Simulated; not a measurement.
# Angle-resolved view of bilayer GaS, part 4 of 4

How far below the vacuum do the levels of bilayer GaS lie, and where along the normal do they sit?

DFT, PBEsol, plane-wave PAW, default files, scalar-relativistic (the session's first sound run).

So far, ionisation potential, upper face (eV): step 3 (relaxation, PBEsol) 5.86; step 4 (bands by layer, PBEsol) 5.83; step 5 (with spin–orbit coupling, PBEsol spin-orbit) 5.83.

## Step 6: Other settings

This step: DFT, PBEsol, plane-wave PAW, default files, scalar-relativistic; changed: scf.lower_state_search = "standard", basis.xc_grid = 1, kpoints.mp_grid.shift = [0.5, 0.5, 0.0].

Some settings are changed to see whether the read-outs move.

input.yaml reads:

```yaml
crystal:
  lattice:
    - [3.5850000002, 0.0, 0.0]
    - [-1.7925000001, 3.1047010728, 0.0]
    - [0.0, 0.0, 27.4]
  atoms:
    - { symbol: S, position: [0.3333333333, 0.6666666667, 0.7199169152] }
    - { symbol: Ga, position: [0.6666666667, 0.3333333333, 0.6807583951] }
    - { symbol: Ga, position: [0.6666666667, 0.3333333333, 0.5922614007] }
    - { symbol: S, position: [0.3333333333, 0.6666666667, 0.5532879414] }
    - { symbol: S, position: [0.6666666667, 0.3333333333, 0.4467120586] }
    - { symbol: Ga, position: [0.3333333333, 0.6666666667, 0.4077385993] }
    - { symbol: Ga, position: [0.3333333333, 0.6666666667, 0.3192416049] }
    - { symbol: S, position: [0.6666666667, 0.3333333333, 0.2800830848] }
kpoints:
  mp_grid: { grid: [12, 12, 1], shift: [0.5, 0.5, 0.0] }
scf:
  occupations: { method: fermi_dirac, width: 0.02 }
  n_extra_bands: 11
  lower_state_search: standard
hamiltonian:
  xc: pbesol
  pseudopotentials: { kind: paw }
output:
  forces: true
  write_potential: true
  volumetric_format: []
  dos:
    projected: true
    de: 0.05
    e_range: [-30, 12]
    method: { smearing: { sigma: 0.12, scheme: gaussian } }
basis:
  xc_grid: 1
```

Started as:

```
> dft run input.yaml --threads 4 --pin off --max-ram 10240MiB --backend cpu --events-out ev --progress --plain --runs-dir out
```

Numbers of over 12 decimals in the logs are rounded to 6 here.

Log:

```text
Warning: crystal.symmetry: narrowed to the stabiliser of the k-point mesh — unitary ops 12 → 4; excluded 8 operations that carry a point of the 12×12×1 mesh (shift [0.5, 0.5, 0]) off the mesh (the run samples exactly the mesh kpoints.mp_grid names, as under crystal.symmetry.detect: false, and its converged state has the mesh's symmetry, not the crystal's; ε∞, the Born charges and the force constants of a linear response (`dielectric:` by the response, `phonons.method: dfpt`) are averaged over those of the crystal's operations that the state keeps within a tolerance, where `mesh_tensors`, `unaveraged_element` or `gamma_mean_max_change_ev_ang2` stands beside them; [rest of the remark cut]
[...]
Crystal: 8 atoms, lattice volume = 304.972 Å³
Basis set: ecut = 420 eV, 5857 PW (Γ)
Bands: 49, of which v1, the nominal top of the filled ones, is band 38 counted from 1 (37 counted from 0)
Symmetry: 4 space group operations
k-points: 42 of 144
[...]
SCF iter   1: F=—  HF=-18517.639259 eV  |F-HF|=—  |Δ(HF+E_count)|=         —  Δρ=4.06e-3  dr2=1.18e-1  ethr=1.77e-3  ⟨swp⟩=7.8  Hψ=8933  notcnv=0  defer=8
[...]
SCF iter   8: F=-18517.612682 eV  HF=-18517.612682 eV  |F-HF|=4.27e-8  |Δ(HF+E_count)|=   3.60e-7  Δρ=3.66e-6  dr2=3.20e-8  ethr=1.32e-10  ⟨swp⟩=20.0  Hψ=19615  notcnv=0
SCF 1 converged in 8 iterations: F = -18517.612682 eV  dr2 = 3.20e-8
[...]
SCF converged after 8 iterations
Free energy (F): -18517.612682 eV
[...]
Internal energy: -18517.612682 eV  (E = F + TS)
E sigma→0 (E₀):  -18517.612682 eV
Fermi energy:    1.781583 eV
[...]
--- Forces (eV/Å), atoms counted from 1 ---
  atom   1  S      0.00000491    -0.00000283     0.05538915
  atom   2  Ga    -0.00000216     0.00000125     0.03943965
  atom   3  Ga    -0.00000198     0.00000114     0.03232685
  atom   4  S      0.00000378    -0.00000218     0.00987893
  atom   5  S     -0.00000378     0.00000218    -0.00987893
  atom   6  Ga     0.00000198    -0.00000114    -0.03232685
  atom   7  Ga     0.00000216    -0.00000125    -0.03943965
  atom   8  S     -0.00000491     0.00000283    -0.05538915
  max |Σ_I F_I| component: 1.39e-17 eV/Å
--- Band table (eV; the first three rows and the last of 42) ---
  k-point 0: bands = [... 34 lower, -0.4709, -0.4173, 0.1318, 0.8469, 3.2171, 3.5494, 4.1698, 4.3425, ... 7 higher]
  k-point 1: bands = [... 34 lower, -0.7241, -0.6551, 0.2531, 0.8021, 3.8635, 4.0280, 4.3622, 4.5299, ... 7 higher]
  k-point 2: bands = [... 34 lower, -1.0602, -0.9761, 0.2768, 0.5635, 3.6502, 3.8645, 4.0709, 4.1079, ... 7 higher]
  k-point 41: bands = [... 34 lower, -1.5035, -1.3056, -0.9211, -0.5822, 2.6907, 2.9129, 3.0672, 3.3865, ... 7 higher]
```

It took 11 s on 4 threads of Arm Neoverse V1, shared host; peak memory 0.91 GiB; 43 s of CPU time.

This step gave:

```
free energy                                                         : -18517.6127 eV
Fermi energy                                                        : 1.782 eV
symmetry operations                                                 : 4
gap on the k-mesh                                                   : 1.844 eV
ionisation potential, upper face                                    : 5.830 eV
upper vacuum level less the lowest empty level (Kohn–Sham affinity) : 3.986 eV
ionisation potential, lower face                                    : 5.830 eV
```

Side by side:

```csv
quantity,this run,base run,difference
"ionisation potential, upper face (eV)",5.8299,5.8282,0.00170
upper vacuum level less the lowest empty level (Kohn–Sham affinity) (eV),3.9861,3.9932,-0.00710
gap on the k-mesh (eV),1.8438,1.8350,0.00885
```

The ionisation potential, upper vacuum level less the lowest empty level (Kohn–Sham affinity) and gap on the k-mesh move by 0.01 eV at most against the base run, so this change doesn't matter for them.

## Step 7: Results

* ionisation potential: 5.83 eV
* electron affinity (Kohn–Sham): 3.99 eV

In words: The valence top of bilayer GaS lies 5.83 eV below the vacuum and the lowest empty level 3.99 eV without spin–orbit coupling (5.83 and 3.99 eV with it). The gap on the path is indirect, from a point between K and Γ to M; with spin–orbit coupling it is indirect, from a point between K and Γ to M, 1.83 eV. The scalar-relativistic gap is 0.37 eV wider than in the crystal as given, the usual direction, since the bands that disperse along the stacking narrow in few sheets; relaxation of the sheet may add to it. At 21.2 eV the valence spectrum has its highest listed peaks within 10.6 eV at 0.7 eV (S 3p), 2.3 eV (S 3p) and 6.3 eV (S 3p). At 1486.7 eV the valence spectrum has its highest listed peaks within 13 eV at 2.3 eV (S 3p), 3.9 eV (S 3p), 6.4 eV (mixed, Ga 4s leading) and 12.3 eV (mixed, S 3s leading), and the deeper Ga 3d line at 14.5 eV is higher still (without the spin–orbit splitting that a measurement shows). The shell named is the one with most of the intensity, cross sections included, not always the one with most states there. In the main run, from 1486.7 eV towards hard X-rays the S 3s share grows by 17 points, as its cross section falls more slowly with photon energy than those of the shells it gains on. With spin-orbit coupling on, the ionisation potential stays within 0.02 eV. The in-plane lattice is the parent's, not this functional's own, and band edges are sensitive to such strain. Semilocal functionals put filled localised shells such as Ga 3d too near the top of the filled states. In the run with a shifted k-mesh the zero is that mesh's highest filled level, which can lie under the true valence top, so its peaks and gap are displaced by that amount. The affinity uses the Kohn–Sham gap, which is too small, so the true affinity is lower and the true ionisation potential usually higher.

[Logs are printed without paths, hosts, clocks, repeated set-up lines and the standing remarks that a program may print on its own settings, such as how far it seeks lower states.]

[Hosts, paths, dates, database ids (printed as entryN), source tags and the programs' standing remarks are cut or masked in the printed files.]

[Maps of the electrostatic potential energy from the program leave out the sawtooth potential of an applied field or a dipole correction, so their vacuum need not be flat; work functions include it.]
